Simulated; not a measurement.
# C (Fd-3m):Sc_C, thermodynamic levels from a 128-atom cell

Aim: at which Fermi levels does Sc_C in C (Fd-3m) change its charge? The model is a cell of 128 host atoms with 1 C taken out and 1 Sc put in.

Method: place-levels on PBEsol runs: charge-transition levels and formation energies with image-charge correction and potential alignment at the atomic sites; PAW set soft_1.

**Measured values to reproduce.**

For C, diamond (bulk crystal), “Fermi level pinning by defects can explain the large reported carbon 1s binding energy variations in diamond” (2019, arxiv:1902.02958) quotes earlier work: band gap (band gap, experimental literature value) 5.5 eV [literature value quoted in passing in the introduction; temperature not stated].

## 1. Set-up

The cell holds 128 atoms: 127 C and 1 Sc. Its edges and angles: a = 10.052 Å, b = 10.052 Å, c = 10.052 Å, α = 60.0°, β = 60.0°, γ = 60.0°. It derives from C (space group Fd-3m). Nearest the centre at fractional (0.500, 0.500, 0.500): Sc85 at 0.00 Å, C86 at 1.54 Å, C54 at 1.54 Å, C78 at 1.54 Å, C84 at 1.54 Å, C53 at 2.51 Å, C55 at 2.51 Å, C83 at 2.51 Å.

The host's dielectric constants go in as inputs: 5.87 for the electrons alone, 5.87 with the ions, from a response run on this crystal (DFPT, PBEsol) at that run's own cell.

The cell's shortest repeat is 10.1 Å.

## 2. What was run first

Levels follow from differences of total energies between charge states, each relaxed by itself.

Each atom starts 0.05 Å or so off its site in a random direction: a symmetric start keeps its symmetry, and would miss off-centre moves and Jahn–Teller distortions. Forces are taken at one point at (¼, ¼, ¼). The cell holds 1 electron more than the neutral one, with a uniform background that keeps it neutral on the whole.

The sampling was tested on the host first: at the k-points planned (1x1x1 shifted 0.25 0.25 0.25) its energy lies 0.034 eV an atom from the dense-mesh value, so the final energies take a denser sampling.

One of the inputs; charge, spin and start change from state to state.

qm1.relax/input.yaml reads:

```yaml
crystal:
  lattice:
    - [0.0, 7.10752372, 7.10752372]
    - [7.10752372, 0.0, 7.10752372]
    - [7.10752372, 7.10752372, 0.0]
  atoms:
    - { symbol: C, position: [0.0, 0.0, 0.0] }
    - { symbol: C, position: [0.0625, 0.0625, 0.0625] }
[... 50 atom lines left out ...]
    - { symbol: C, position: [0.25, 0.5, 0.5] }
    - { symbol: C, position: [0.3125, 0.5625, 0.5625] }
    - { symbol: C, position: [0.25, 0.5, 0.75] }
    - { symbol: C, position: [0.3125, 0.5625, 0.8125] }
[... 4 atom lines left out ...]
    - { symbol: C, position: [0.25, 0.75, 0.5] }
[... 15 atom lines left out ...]
    - { symbol: C, position: [0.5, 0.25, 0.5] }
    - { symbol: C, position: [0.5625, 0.3125, 0.5625] }
    - { symbol: C, position: [0.5, 0.25, 0.75] }
    - { symbol: C, position: [0.5625, 0.3125, 0.8125] }
[... 2 atom lines left out ...]
    - { symbol: C, position: [0.5, 0.5, 0.25] }
    - { symbol: C, position: [0.5625, 0.5625, 0.3125] }
    - { symbol: Sc, position: [0.5, 0.5, 0.5] }
    - { symbol: C, position: [0.5625, 0.5625, 0.5625] }
    - { symbol: C, position: [0.5, 0.5, 0.75] }
[... 3 atom lines left out ...]
    - { symbol: C, position: [0.5, 0.75, 0.25] }
    - { symbol: C, position: [0.5625, 0.8125, 0.3125] }
    - { symbol: C, position: [0.5, 0.75, 0.5] }
[... 15 atom lines left out ...]
    - { symbol: C, position: [0.75, 0.25, 0.5] }
[... 5 atom lines left out ...]
    - { symbol: C, position: [0.75, 0.5, 0.25] }
[... 1 atom line left out ...]
    - { symbol: C, position: [0.75, 0.5, 0.5] }
[... 10 atom lines left out ...]
    - { symbol: C, position: [0.8125, 0.8125, 0.8125] }
  host:
    repeats: [4, 4, 4]
    atoms:
      - { symbol: C, position: [0.0, 0.0, 0.0] }
      - { symbol: C, position: [0.25, 0.25, 0.25] }
total_charge: -1
basis:
  ecutwfc: 420
  xc_grid: 2
hamiltonian:
  xc: pbesol
  pseudopotentials: { kind: paw, paw: { folder: soft_1 }, xc_functional: pbe }
kpoints:
  mp_grid: { grid: [1, 1, 1], shift: [0.25, 0.25, 0.25] }
scf:
  occupations: { method: fixed }
  max_iter: 60
output:
  forces: true
  charged_corrections:
    epsilon: 5.87
    static_epsilon: 5.87
    defect_position: [0.5, 0.5, 0.5]
relax:
  f_tol: 0.02
  max_steps: 80
  random_displacement: { amplitude: 0.05, seed: 942 }
checkpoint:
  write: "../qm1.relax.run"
  compress: false
  write_wavefunctions: true
  write_every: 100000
```

The run is started by

```bash
> dft run input.yaml --threads 4 --pin off --max-ram 15073MiB --backend cpu --events-out ev --progress --plain --runs-dir out
```

Defect states can disperse in a cell of this size, so the energy is taken again at a 2×2×2 shifted mesh, on the relaxed structure.

The run of this state that the levels use, under PBEsol:

qm1.point/input.yaml reads:

```yaml
crystal:
  checkpoint: "../qm1.relax.run"
  host: checkpoint
total_charge: -1
basis:
  ecutwfc: 420
  xc_grid: 2
hamiltonian:
  xc: pbesol
  pseudopotentials: { kind: paw, paw: { folder: soft_1 }, xc_functional: pbe }
kpoints:
  mp_grid: { grid: [2, 2, 2], shift: [0.5, 0.5, 0.5] }
scf:
  occupations: { method: fermi_dirac, width: 0.01 }
  max_iter: 60
output:
  forces: true
  eigenvalues: true
  charged_corrections:
    epsilon: 5.87
    static_epsilon: 5.87
    defect_position: [0.5, 0.5, 0.5]
  eigenstates: { localisation: true }
  populations: true
  band_densities: [{ bands: [v1, v1] }, { bands: [c1, c1] }]
  write_density: true
  write_potential: true
  volumetric_format: npy
  elf: true
checkpoint:
  read: "../qm1.relax.run"
  write: "../qm1.point.run"
  compress: false
  write_wavefunctions: false
  write_every: 100000
```

Relaxations under PBEsol at one point at (¼, ¼, ¼); times on 4 threads of Arm Neoverse V2, shared host:

```csv
charge,moment (μB),occupations,outcome,steps,largest displacement against the far atoms (Å),time
−1,0,fixed,converged,13,0.41,2.9 min
−1,2,fixed,converged,13,0.48,6.8 min
0,1,fixed,converged,16,0.46,8.2 min
+1,0,fixed,converged,23,0.50,5.1 min
+1,2,fixed,converged,12,0.43,7.2 min
```

Single points under PBEsol at a 2×2×2 shifted mesh; times on 4 threads of Arm Neoverse V2, shared host:

```csv
charge,moment (μB),occupations,outcome,time
−1,0,fermi-dirac,converged,2.1 min
−1,2,fermi-dirac,converged,4.4 min
0,1,fermi-dirac,converged,3.9 min
+1,0,fermi-dirac,converged,73 s
+1,2,fermi-dirac,converged,3.9 min
```

Distances (Å) from Sc85 to the nearest atoms after relaxation with PBEsol:

```csv
charge,moment (μB),1.,2.,3.,4.,5.,6.
−1,0,C 1.85,C 1.85,C 1.85,C 2.06,C 2.25,C 2.25
−1,2,C 1.84,C 1.84,C 1.97,C 1.99,C 2.31,C 2.31
0,1,C 1.85,C 1.85,C 1.89,C 2.04,C 2.24,C 2.24
+1,0,C 1.84,C 1.84,C 1.97,C 2.01,C 2.25,C 2.25
+1,2,C 1.88,C 1.88,C 1.88,C 2.05,C 2.24,C 2.24
```

## 3. Placing the levels, PBEsol

A charged cell interacts with its images and the background, and its potential has another zero than the host's. place-levels removes the first by a point-charge model, screened by the static dielectric constant since the ions have relaxed around the charge, and the second by comparing potentials at atoms far from the defect.

The host is a run of the defect-free crystal in the same cutoffs, grids and k-points, so that basis and sampling errors cancel in part in the differences. The host is run in a cell of 2 atoms on a matching mesh. Its band edges are searched through the zone by a band path, so the gap is smaller than, or equal to, that on the mesh. Chemical potentials are energies per atom of C (diamond) and Sc (hcp), run with the same functional and cutoff. Carbon is taken as diamond, which semilocal functionals can put about 0.1 eV an atom over graphite.

levels.point.yaml reads:

```yaml
host:
  run: host.point.run
states: [qm1.point.run, qm1_M2.point.run, q0_M1.point.run, qp1.point.run, qp1_M2.point.run]
geometry_from:
  qm1.point.run: qm1.relax.run
  qm1_M2.point.run: qm1_M2.relax.run
  q0_M1.point.run: q0_M1.relax.run
  qp1.point.run: qp1.relax.run
  qp1_M2.point.run: qp1_M2.relax.run
  host.point.run: host.relax.run
chemical_potentials:
  C:
    energy: -246.668769
    dataset: "<sha256 of the dataset>"
  Sc:
    energy: -2111.370851
    dataset: <sha256 of the dataset>
epsilon: 5.87
static_epsilon: 5.87
vertical:
  - { from: qm1.point.run, to: qm1.point_neutral.run }
  - { from: qm1_M2.point.run, to: qm1_M2.point_neutral.run }
  - { from: qp1.point.run, to: qp1.point_neutral.run }
  - { from: qp1_M2.point.run, to: qp1_M2.point_neutral.run }
```

The run is started by

```bash
> dft place-levels levels.point.yaml -- --threads 4 --pin off --max-ram 15073MiB
```

Numbers of over 12 decimals in the logs are rounded to 6 here.

Log:

```text
[... repeated set-up lines and file paths are left out, and long positions are rounded to six places ...]
(+1/0) 0.509 eV above the valence edge, 3.510 eV under the conduction edge
(0/-1) 1.707 eV above the valence edge, 2.313 eV under the conduction edge
formation energy of charge +1: +11.472 eV with the Fermi level at the valence edge
formation energy of charge 0: +11.981 eV with the Fermi level at the valence edge
formation energy of charge -1: +13.688 eV with the Fermi level at the valence edge
vertical -1 to 0: no energy, since no alignment is typed
  the change from vertical[0].from (qm1.point.run) to vertical[0].to (qm1.point_neutral.run): by its potential at epsilon 5.87 it stands at 0.505 0.504 0.505, with an rms radius of about 2.5 Å (1.5 1.5 1.5 Å across the planes of the cell's vectors); [...]
vertical -1 to 0: no energy, since no alignment is typed
  the change from vertical[1].from (qm1_M2.point.run) to vertical[1].to (qm1_M2.point_neutral.run): by its potential at epsilon 5.87 it stands at 0.469 0.541 0.469, with an rms radius of about 2.8 Å (1.5 1.9 1.5 Å across the planes of the cell's vectors); [...]
vertical +1 to 0: no energy, since no alignment is typed
  the change from vertical[2].from (qp1.point.run) to vertical[2].to (qp1.point_neutral.run): by its potential at epsilon 5.87 it stands at 0.467 0.573 0.467, with an rms radius of about 2.8 Å (1.8 1.1 1.8 Å across the planes of the cell's vectors); [...]
vertical +1 to 0: no energy, since no alignment is typed
  the change from vertical[3].from (qp1_M2.point.run) to vertical[3].to (qp1_M2.point_neutral.run): by its potential at epsilon 5.87 it stands at 0.517 0.514 0.515, with an rms radius of about 2.6 Å (1.5 1.5 1.5 Å across the planes of the cell's vectors); [...]
  edges by pbesol, gap 4.020 eV; the host is sampled to repeats of 20.10 Å
  the defect's cells are sampled to repeats of 20.10 Å, like sampling
  charge +1: -33440.3662 eV with its correction of +0.555 eV, at epsilon 5.87, aligned at sites: +0.1589 eV, mean over 41 atomic sites at or beyond 5.03 Å from the defect at [0.5000, 0.5000, 0.5000], with -0.000001 for the charge's moments and without [...]
  charge 0: +0.000 eV for its dipole among its images, +0.000 omitted
  charge -1: -33411.0825 eV with its correction of +0.134 eV, at epsilon 5.87, aligned at sites: +0.2614 eV, mean over 41 atomic sites at or beyond 5.03 Å from the defect at [0.5000, 0.5000, 0.5000], with +0.000000 for the charge's moments and without [...]
  charge +1: states[4] (qp1_M2.point.run) stands 0.165 eV higher, with a moment of 2.00 μB against 0.00
  charge -1: states[1] (qm1_M2.point.run) stands 2.701 eV higher, with a moment of 2.00 μB against 0.00
  of states[3] (qp1.point.run): it parts from the run at its places by a charge that spreads by about 1.8 Å along one vector (1.4 Å or more is wide), by its potential at epsilon 5.87, taken for that of held ions (one typed too small widens it), where the cell [...]
  of states[0] (qm1.point.run): it parts from the run at its places by a charge that spreads by about 1.5 Å along one vector (1.4 Å or more is wide), by its potential at epsilon 5.87, taken for that of held ions (one typed too small widens it), where the cell [...]
  of states[4] (qp1_M2.point.run): it parts from the run at its places by a charge that spreads by about 1.5 Å along one vector (1.4 Å or more is wide), by its potential at epsilon 5.87, taken for that of held ions (one typed too small widens it), where the [...]
  of states[1] (qm1_M2.point.run): it parts from the run at its places by a charge that spreads by about 1.9 Å along one vector (1.4 Å or more is wide), by its potential at epsilon 5.87, taken for that of held ions (one typed too small widens it), where the [...]
  of vertical[0].from (qm1.point.run): it parts from the run at its places by a charge that spreads by about 1.5 Å along one vector (1.4 Å or more is wide), by its potential at epsilon 5.87, taken for that of held ions (one typed too small widens it), where [...]
  vertical[0].to (qm1.point_neutral.run): levels filled in part (TS 0.003 eV): its energy is of no whole electron's
  of vertical[1].from (qm1_M2.point.run): its moments are held at its close (magnetization.spin_locking), by a field of 1.217 eV a Bohr magneton, and its energy and levels are of the state that this holds: a run that lets them go can end lower; [...]
  of vertical[1].to (qm1_M2.point_neutral.run): it set out from the moments of a save, which an earlier run chose (saved_moments_taken)
  of vertical[2].from (qp1.point.run): it parts from the run at its places by a charge that spreads by about 1.8 Å along one vector (1.4 Å or more is wide), by its potential at epsilon 5.87, taken for that of held ions (one typed too small widens it), where [...]
  of vertical[3].from (qp1_M2.point.run): it parts from the run at its places by a charge that spreads by about 1.5 Å along one vector (1.4 Å or more is wide), by its potential at epsilon 5.87, taken for that of held ions (one typed too small widens it), [...]
  vertical[3].to (qp1_M2.point_neutral.run): levels filled in part (TS 0.003 eV): its energy is of no whole electron's
  of vertical[3].to (qp1_M2.point_neutral.run): it set out from the moments of a save, which an earlier run chose (saved_moments_taken)
```

The job ended after 0.77 s (4 threads of Arm Neoverse V2, shared host).

Levels between the charges placed, in eV above the valence top:

```csv
,gap (eV),(+1/0),(0/−1)
PBEsol,4.02,0.51,1.71
```

Corrections by state:

```csv
charge,moment (μB),image terms and alignment (eV),band filling (eV),ε used,"over the lowest of its charge, as the program ranks them, band filling apart (eV)"
+1,0.0,0.555,-,5.87,0.000
0,1.0,0.000,-,-,0.000
−1,0.0,0.134,-,5.87,0.000
+1,2.0,0.558,-,5.87,0.165
−1,2.0,0.098,-,5.87,2.701
```

The charged structures listed were also run neutral, and place-levels reads from each pair, by the potential or the spins, how wide the charge is by which they differ; that can be the carrier of either run.

```csv
charge,rms radius (Å),spread where it is widest against the cell (Å),wide from (Å),reading
+1,2.8,1.85,1.42,wide
−1,2.5,1.47,1.42,wide
```

The neutral runs of these pairs need not share the spin of the lowest neutral state, and very wide values only mean spread over the cell.

From the program's caveats on the states, each cut to its opening words:

- charge +1: it parts from the run at its places by a charge that spreads by about 1.8 Å along one vector (1.4 Å or more is wide), by its potential at epsilon 5.87, taken [...]
- charge +1: the far atoms show a dipole or second moment of the defect's charge, for which the correction takes or leaves out 0.055 eV: further moments aren't read, and [...]
- charge −1, +1 (2 μB): it parts from the run at its places by a charge that spreads by about 1.5 Å along one vector (1.4 Å or more is wide), by its potential at epsilon 5.87, taken [...]
- charge −1: its alignment with the host at atomic sites is doubtful: the mean over the far sites moves by +0.0629 eV from their farther parts to their nearer, more than [...]
- charge −1 (2 μB): it parts from the run at its places by a charge that spreads by about 1.9 Å along one vector (1.4 Å or more is wide), by its potential at epsilon 5.87, taken [...]
- charge −1 (2 μB): its moments are held at its close (magnetization.spin_locking), by a field of 1.217 eV a Bohr magneton, and its energy and levels are of the state that this [...]

Chemical potentials of the elements' reference phases, run alike. Formation energy by charge state (elemental references; gap 4.02 eV):

```csv
charge,at valence top (eV),at conduction bottom (eV),correction included (eV)
+1,11.47,15.49,0.55
0,11.98,11.98,0.00
−1,13.69,9.67,0.13
```

(Fermi level (eV), lowest formation energy (eV)): (0.00, 11.47), (0.37, 11.84), (0.73, 11.98), (1.10, 11.98), (1.46, 11.98), (1.83, 11.86), (2.19, 11.49), (2.56, 11.13), (2.92, 10.76), (3.29, 10.40), (3.65, 10.03), (4.02, 9.67)

## 4. Effect of the sampling

The relaxations' own energies give the levels at their sampling, for comparison.

levels.relax_mesh.yaml reads:

```yaml
host:
  run: host.relax.run
states: [qm1.relax.run, qm1_M2.relax.run, q0_M1.relax.run, qp1.relax.run, qp1_M2.relax.run]
chemical_potentials:
  C:
    energy: -246.668769
    dataset: "<sha256 of the dataset>"
  Sc:
    energy: -2111.370851
    dataset: <sha256 of the dataset>
```

The run is started by

```bash
> dft place-levels levels.relax_mesh.yaml -- --threads 4 --pin off --max-ram 15073MiB
```

Log:

```text
(+1/0) 0.542 eV above the valence edge, 3.468 eV under the conduction edge
(0/-1) 1.647 eV above the valence edge, 2.364 eV under the conduction edge
formation energy of charge +1: +10.695 eV with the Fermi level at the valence edge
formation energy of charge 0: +11.238 eV with the Fermi level at the valence edge
formation energy of charge -1: +12.884 eV with the Fermi level at the valence edge
  edges by pbesol, gap 4.011 eV; the host is sampled to repeats of 10.05 Å
[... the lines on each state left out ...]
```

Elapsed: 0.22 s, on 4 threads.

Levels between neighbouring charges, in eV above the valence top:

```csv
,gap (eV),(+1/0),(0/−1)
"one point at (¼, ¼, ¼)",4.01,0.54,1.65
a 2×2×2 shifted mesh,4.02,0.51,1.71
```

Going from one point at (¼, ¼, ¼) to a 2×2×2 shifted mesh moves the levels that carry no band-filling term by up to 0.06 eV and formation energies against the elements by up to 0.80 eV.

## 5. Results

```yaml
gap_of_the_host: 4.02 eV (PBEsol)
level_plus_1_over_0: 0.51 eV above the valence top
level_0_minus_1: 1.71 eV above the valence top
lowest_of_the_charges_placed_just_above_the_valence_top_0p02_ev: +1
lowest_of_the_charges_placed_just_below_the_conduction_bottom_0p02_ev: −1
lowest_formation_energy_at_mid_gap_of_the_charges_run_elemental_references: 11.68 eV
```

In words: Of the charges placed (−1, 0 and +1), the lowest changes at 0.51 eV (+1/0) and 1.71 eV (0/−1) above the valence top, in a gap of 4.02 eV. (+1/0) lies nearer to a band edge than the share of the finite-size correction in it (0.55 eV), and that correction holds for a localised charge alone. Charges above +1 and below −1 were not placed, so these runs say nothing of levels that involve them. States placed: +1 at 0 μB and 2 μB; 0 at 1 μB; −1 at 0 μB and 2 μB. Other spin states or structures, where not listed, weren't placed. Sc is taken at its element; compounds, which aren't counted here, bound the chemical potentials and would shift these formation energies. Going from one point at (¼, ¼, ¼) to a 2×2×2 shifted mesh moves the levels that carry no band-filling term by up to 0.06 eV and formation energies against the elements by up to 0.80 eV. The program doubts the alignment of potentials for at least one state, a sign that the cell is small. Limits: PBEsol makes the gap too small and tends to spread out bound carriers; force components of up to 0.51 eV/Å remain in a run at the final settings.

Calculation against experiment:

| quantity | measured | PBEsol |
| --- | --- | --- |
| band gap (least gap of the host) (eV) | 5.5 | 4.02 (-1.48 eV) |

Measured values from arxiv:1902.02958 (2019).

How well it matches: The band gap is off by -1.48 eV: a clear miss. Local and semilocal functionals usually give gaps below the measured ones. Zero-point and thermal motion shift the measured gap.

[Logs are printed without paths, hosts, clocks, repeated set-up lines and the standing remarks that a program may print on its own settings, such as how far it seeks lower states.]

[Hosts, paths, dates, database ids (printed as entryN), source tags and the programs' standing remarks are cut or masked in the printed files.]

[Where a table of states has a column of steps, it counts the stored structures, which are thinned; the runs took as many ionic steps or more.]

[A defect's name tells the site on which it was built; relaxed atoms can leave that site.]

[For some hosts the program warned that the k-mesh of the response run may be too coarse for force constants and the static dielectric constant; such warnings are not shown here.]
